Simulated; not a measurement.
# P_F in LiF (Fm-3m), charge 0, part 2 of 2

Wanted: the geometry of P_F at charge 0 in LiF (Fm-3m), and the states that it brings. We take a cell of 54 host atoms with 1 F taken out and 1 P put in.

Plane-wave PAW DFT, PBEsol; relaxation and single points of a defect supercell.

So far: The structure; Relaxing the atoms, PBEsol.

## Step 3: Single point on the relaxed structure

Level of this step: plane-wave PAW DFT, PBEsol; single point of a neutral defect supercell on the structure relaxed with PBEsol; PAW set soft_1.

Defect states can disperse in a cell of this size, so the energy is taken again at a 2×2×2 shifted mesh, on the relaxed structure. This run also reports how far each state near the gap is spread.

The sampling is now a 2×2×2 shifted mesh.

q0.point/input.yaml

```yaml
crystal:
  checkpoint: "../q0.relax_smeared.run"
  host: checkpoint
basis:
  ecutwfc: 420
  xc_grid: 2
hamiltonian:
  xc: pbesol
  pseudopotentials: { kind: paw, paw: { folder: soft_1 }, xc_functional: pbe }
kpoints:
  mp_grid: { grid: [2, 2, 2], shift: [0.5, 0.5, 0.5] }
scf:
  occupations: { method: fermi_dirac, width: 0.01 }
  max_iter: 100
output:
  forces: true
  eigenvalues: true
  charged_corrections:
    epsilon: 2.09
    static_epsilon: 9.46
    defect_position: [0.5, 0.5, 0.5]
  eigenstates: { localisation: true }
  populations: true
  band_densities: [{ bands: [v1, v1] }, { bands: [c1, c1] }]
  write_density: true
  write_potential: true
  volumetric_format: npy
checkpoint:
  read: "../q0.relax_smeared.run"
  write: "../q0.point.run"
  compress: false
  write_wavefunctions: false
  write_every: 100000
```

Run with:

```console
dft run input.yaml --threads 4 --pin off --max-ram 7536MiB --backend cpu --events-out ev --progress --plain --runs-dir out
```

Numbers of over 12 decimals in the logs are rounded to 6 here.

The log of the run:

```text
[...]
crystal.checkpoint: the structure is that of <dir>, a `relax` run, at its step 7: its result, under pbesol at a charge of 0 e; 54 atoms read, 0 with a starting moment; crystal.structure_sha256 for this input is
[...]
Crystal: 54 atoms, lattice volume = 434.138 Å³
Basis set: ecut = 420 eV, 8441 PW (Γ), exchange–correlation on 120×120×120 points (8 copies of the dense FFT grid, shifted against one another)
Bands: 188, of which v1, the nominal top of the filled ones, is band 134 counted from 1 (133 counted from 0)
Symmetry: 1 space group operations
[...]
k-points: 4 of 8 (time reversal used)
[...]
Stability of the state it starts from, as read at its close in the unpolarized treatment: not read negative (Ritz values of 1 − χ₀K, real part plus size of imaginary part, from 1.0 to 1.1, by its mixing steps under no symmetry)
[...]
iter 1 solved again at ethr=2.17e-4 eV; its pass at ethr=3.10e-3 eV (dr2=5.81e-1 eV) is discarded
[...]
SCF iter  14: F=-27108.015202 eV  HF=-27108.015202 eV  |F-HF|=1.62e-8  |Δ(HF+E_count)|=   2.06e-8  Δρ=2.51e-6  dr2=2.71e-8  ethr=3.73e-11  ⟨swp⟩=19.2  Hψ=6182  notcnv=0
SCF 1 converged in 14 iterations: F = -27108.015202 eV  dr2 = 2.71e-8
[...]
SCF converged after 14 iterations
Free energy (F): -27108.015202 eV
[...]
Internal energy: -27108.000083 eV  (E = F + TS)
E sigma→0 (E₀):  -27108.007643 eV
Entropy (-TS):   -0.015119 eV (-0.280 meV/atom)
Fermi energy:    5.396519 eV
[...]
--- Forces (eV/Å), atoms counted from 1 ---
  atom   1  Li     0.00061087    -0.00019365     0.00253437
  atom   2  F      0.00050610     0.00066899     0.00014461
  [... 9 atoms left out ...]
  atom  12  F     -0.00870705    -0.00002260     0.01252751
  [... 11 atoms left out ...]
  atom  24  F     -0.00026691    -0.00717660     0.00927525
  [... 3 atoms left out ...]
  atom  28  P     -0.00045286     0.00022842     0.00055126
  atom  29  Li     0.02429185     0.02714701    -0.00088246
  [... 2 atoms left out ...]
  atom  32  F     -0.00011433     0.00729417    -0.00687783
  atom  33  Li     0.02458162    -0.00164262     0.02827104
  [... 1 atom left out ...]
  atom  35  Li     0.00106076    -0.02368694    -0.02452190
  [... 9 atoms left out ...]
  atom  45  Li    -0.00279547     0.02231356     0.02426773
  [... 1 atom left out ...]
  atom  47  Li    -0.02338103     0.00100555    -0.02623039
  [... 3 atoms left out ...]
  atom  51  Li    -0.02347931    -0.02830613     0.00338700
  [... 3 atoms left out ...]
  max |Σ_I F_I| component: 3.65e-7 eV/Å
--- Band table (eV) ---
[...]
[... further k-points left out ...]
--- Löwdin populations: 54 sites ---
  site symbol       q [e]
     0     Li      2.2195
     1      F      7.7193
  [... 9 atoms left out ...]
    11      F      7.6995
  [... 11 atoms left out ...]
    23      F      7.6990
  [... 3 atoms left out ...]
    27      P      5.6893
    28     Li      2.2474
  [... 2 atoms left out ...]
    31      F      7.6989
    32     Li      2.2474
  [... 1 atom left out ...]
    34     Li      2.2474
  [... 9 atoms left out ...]
    44     Li      2.2474
  [... 1 atom left out ...]
    46     Li      2.2474
  [... 3 atoms left out ...]
    50     Li      2.2474
  [... 3 atoms left out ...]
  spilling = 0.006056 (of n_electrons = 268.000000)
--- Band densities, each state counted as filled ---
  window                                       electrons  max residual (eV)  cut levels
  bands: [v1, v1]                               2.000000             4.6e-7           0
  bands: [c1, c1]                               2.000000             3.9e-7           0
```

Elapsed: 33 s, on 4 threads of Arm Neoverse V1, shared host; peak memory 1.8 GiB; 2 min of CPU time.

Under PBEsol at a 2×2×2 shifted mesh the largest force component on this structure is 0.03 eV/Å.

States next to the filling edge at the first k-point, on the run's own zero (eigenstates.tsv). The participation number counts the atoms that a state is spread over, of 54; bands count from 0.

```csv
spin,band,energy (eV),occupation,participation,largest share on,share
both,127,1.091,2.00,16.8,F16,0.09
both,128,1.129,2.00,17.0,F26,0.11
both,129,1.130,2.00,17.2,F10,0.11
both,130,1.148,2.00,20.9,F2,0.09
both,131,1.149,2.00,20.7,F2,0.09
both,132,5.363,1.93,3.1,P28,0.55
both,133,5.449,0.01,3.0,P28,0.57
both,134,5.451,0.01,3.0,P28,0.57
both,135,10.752,0.00,51.2,F18,0.02
both,136,11.613,0.00,43.0,P28,0.05
both,137,11.774,0.00,45.6,Li27,0.03
```

Valence electrons by atom (Löwdin), nearest atoms first, with the excess over far atoms of the same element, which can also hold differences between inequivalent host sites (the log counts sites from 0):

```csv
atom,distance from the centre (Å),electrons,excess
P28,0.00,5.689,-
Li29,2.26,2.247,0.027
Li35,2.26,2.247,0.027
Li47,2.26,2.247,0.027
Li33,2.26,2.247,0.027
Li45,2.26,2.247,0.027
Li51,2.26,2.247,0.027
F24,2.88,7.699,-0.020
```

Electrostatic potential energy in the ac plane at fractional y = 0.500, through the centre, with atoms of F and P within 0.45 Å of it. With pseudopotentials it is smooth inside the atoms' cores, unlike the true potential.

Ten even steps from '_' (-41 eV) to '@' (9 eV), each cell a mean:
```
@@@@@@@@@@@@@@@@@@@@@@@@@@@@@@@@@@@@@@@@@@@@@@@@
@@@@##**%%@@@@@@@@@@**++##@@@@@@@@@@%%**%%@@@@@@
@@%%--..::##@@@@@@@@==....++@@@@@@@@==..--##@@@@
@@@@==____--@@@@@@@@**..__::%%@@@@@@++____--%%@@
@@@@%%--__::##@@@@@@@@==....**@@@@@@%%--__..**@@
@@@@@@%%++++%%@@@@@@@@@@##**%%@@@@@@@@%%++==##@@
@@@@@@@@@@@@@@@@@@@@@@@@@@@@@@@@@@@@@@@@@@@@@@@@
@@@@@@@@@@@@@@@@@@@@@@@@@@@@@@@@@@@@@@@@@@@@@@@@
@@@@@@@@@@@@@@@@@@%%%%%%@@@@@@@@@@@@@@@@@@@@@@@@
@@@@####@@@@@@@@@@##==--**%%@@@@@@@@%%**%%@@@@@@
@@%%--..==@@@@@@@@**..____==%%@@@@@@**..::++@@@@
@@%%--____++@@@@@@##::______**@@@@@@##..__..##@@
@@@@**..__--%%@@@@@@++..____--%%@@@@@@==....++@@
@@@@@@##====%%@@@@@@%%++::..==%%@@@@@@@@**==**@@
@@@@@@@@@@@@@@@@@@@@@@@@##**##%%@@@@@@@@@@@@@@@@
@@@@@@@@@@@@@@@@@@@@@@@@@@@@@@@@@@@@@@@@@@@@@@@@
@@@@@@@@@@@@@@@@@@@@@@@@@@@@@@@@@@@@@@@@@@@@@@@@
@@@@%%##%%@@@@@@@@@@@@%%@@@@@@@@@@@@@@##@@@@@@@@
@@@@==..--%%@@@@@@@@==--++@@@@@@@@@@++::--##@@@@
@@@@++____--%%@@@@@@==____==@@@@@@@@**____::%%@@
@@@@%%--__..##@@@@@@##..__..##@@@@@@%%--__..**@@
@@@@@@%%====%%@@@@@@@@**----##@@@@@@@@%%==--**@@
@@@@@@@@@@@@@@@@@@@@@@@@%%%%@@@@@@@@@@@@@@%%@@@@
@@@@@@@@@@@@@@@@@@@@@@@@@@@@@@@@@@@@@@@@@@@@@@@@
```
Columns run along a (8.5 Å; values clipped at the 3rd and 97th percentile), rows up along c (8.5 Å). Atoms in or near the plane, at fractional coordinates: F at (0.17, 0.16), F at (0.15, 0.50), F at (0.16, 0.84), F at (0.50, 0.15), P at (0.50, 0.50), F at (0.50, 0.84), F at (0.84, 0.16), F at (0.85, 0.50), F at (0.84, 0.83).

Valence density in the ac plane at fractional y = 0.500, through the centre, with atoms of F and P within 0.45 Å of it. It is the smooth field of the valence electrons, not physical close to the nuclei.

Ten steps, logarithmic in the rise over the least value, from '_' (0 e/Å³) to '@' (12 e/Å³), each cell a mean:
```
..::::::..________::----::________..::::..______
..--++++==::____..--++**++--____..--==++==::____
..==##%%%%++::____--**%%%%**::__..--**%%##++::__
__--##@@@@##--..__::**@@@@%%==..__::**@@@@%%==..
__..==##@@%%++..____--**%%%%++::__..==##@@%%++::
____..==****==::____..--++++==::____..==****==::
______..::--::..______..::::::..______..::----..
__________..................______________....__
__..::..______....::----::..______..::::..______
..--++==--..__..::----==----..____::==++==::____
..==##%%##--....::--------==--....::++%%%%**--__
..==##@@@@**--..::--==::..----::..::++%%@@%%++::
..::++%%@@##==....::==--::--==--....--**@@%%**--
____::++##**==..__..--====------..__..--****++--
______..----::..____..::------::..______::----::
__________....________..::::::....__________..__
__..::::..________..................::....______
..--==++==..____..::====--..____..::====--::____
..--**%%##==..__..--**##**--..____--**%%##++::__
__--**@@@@##==..__--##@@@@##--____::**@@@@%%==..
__..==##@@%%++::__..++%%@@%%==..__..==##@@%%++::
____::==****==::____::++####++::____..==####++::
______..------..______::====--..______..--==--::
__________....________..........__________......
```
Columns run along a (8.5 Å), rows up along c (8.5 Å). Atoms in or near the plane, at fractional coordinates: F at (0.17, 0.16), F at (0.15, 0.50), F at (0.16, 0.84), F at (0.50, 0.15), P at (0.50, 0.50), F at (0.50, 0.84), F at (0.84, 0.16), F at (0.85, 0.50), F at (0.84, 0.83).

From the caveats of place-levels on the PBEsol run of this state at a 2×2×2 shifted mesh, each cut to its opening words:

- charge 0: its alignment with the host at atomic sites is doubtful: the cell is too small to show whether the defect's potential has decayed: take a larger one

## Step 4: What came out

```
charge                                                                 : 0
total moment                                                           : none, the run has no spin polarisation
energy over the lowest state of this charge, uncorrected               : 0.66 eV
energy gained in the first finished relaxation of this state as set up : 2.41 eV, from the randomly displaced start
largest displacement from the ideal sites                              : 0.28 Å
neighbours of P28                                                      : Li 2.26, Li 2.26, Li 2.26, Li 2.26, Li 2.26, Li 2.26 Å
move of P28 off its site                                               : 0.00 Å
states at the filling edge                                             : filled in part
```

**Reading.** At charge 0 the cell relaxes by 2.41 eV from its start (a figure that depends in part on that start) in its first finished relaxation; after the last one (PBEsol) atoms stand up to 0.28 Å from the ideal sites. place-levels (PBEsol) holds charge 0 at 2 μB (lowest) and 0 μB (0.66 eV over the lowest), and puts (+1/0) at 3.94 eV and (0/−1) at 5.39 eV above the valence top, with a gap of 9.06 eV. Another run of this charge, with another spin or start, lies 0.66 eV lower under PBEsol at a 2×2×2 shifted mesh, so this is not the ground state. The energy fell by 2.412 eV from the randomly displaced start; against the sites as typed, Li33 ends farthest off, by 0.28 Å, once the mean shift is taken out. Under PBEsol at a 2×2×2 shifted mesh, some levels at the filling edge are filled in part, under a smearing of 0.01 eV. Fixed occupations did not converge here, and a width of 0.01 eV did. Limits: the images are only 8.5 Å apart; PBEsol makes the gap too small and tends to spread out bound carriers.

[Logs are printed without paths, hosts, clocks, repeated set-up lines and the standing remarks that a program may print on its own settings, such as how far it seeks lower states.]

[Hosts, paths, dates, database ids (printed as entryN), source tags and the programs' standing remarks are cut or masked in the printed files.]

[A defect's name tells the site on which it was built; relaxed atoms can leave that site.]

[For some hosts the program warned that the k-mesh of the response run may be too coarse for force constants and the static dielectric constant; such warnings are not shown here.]
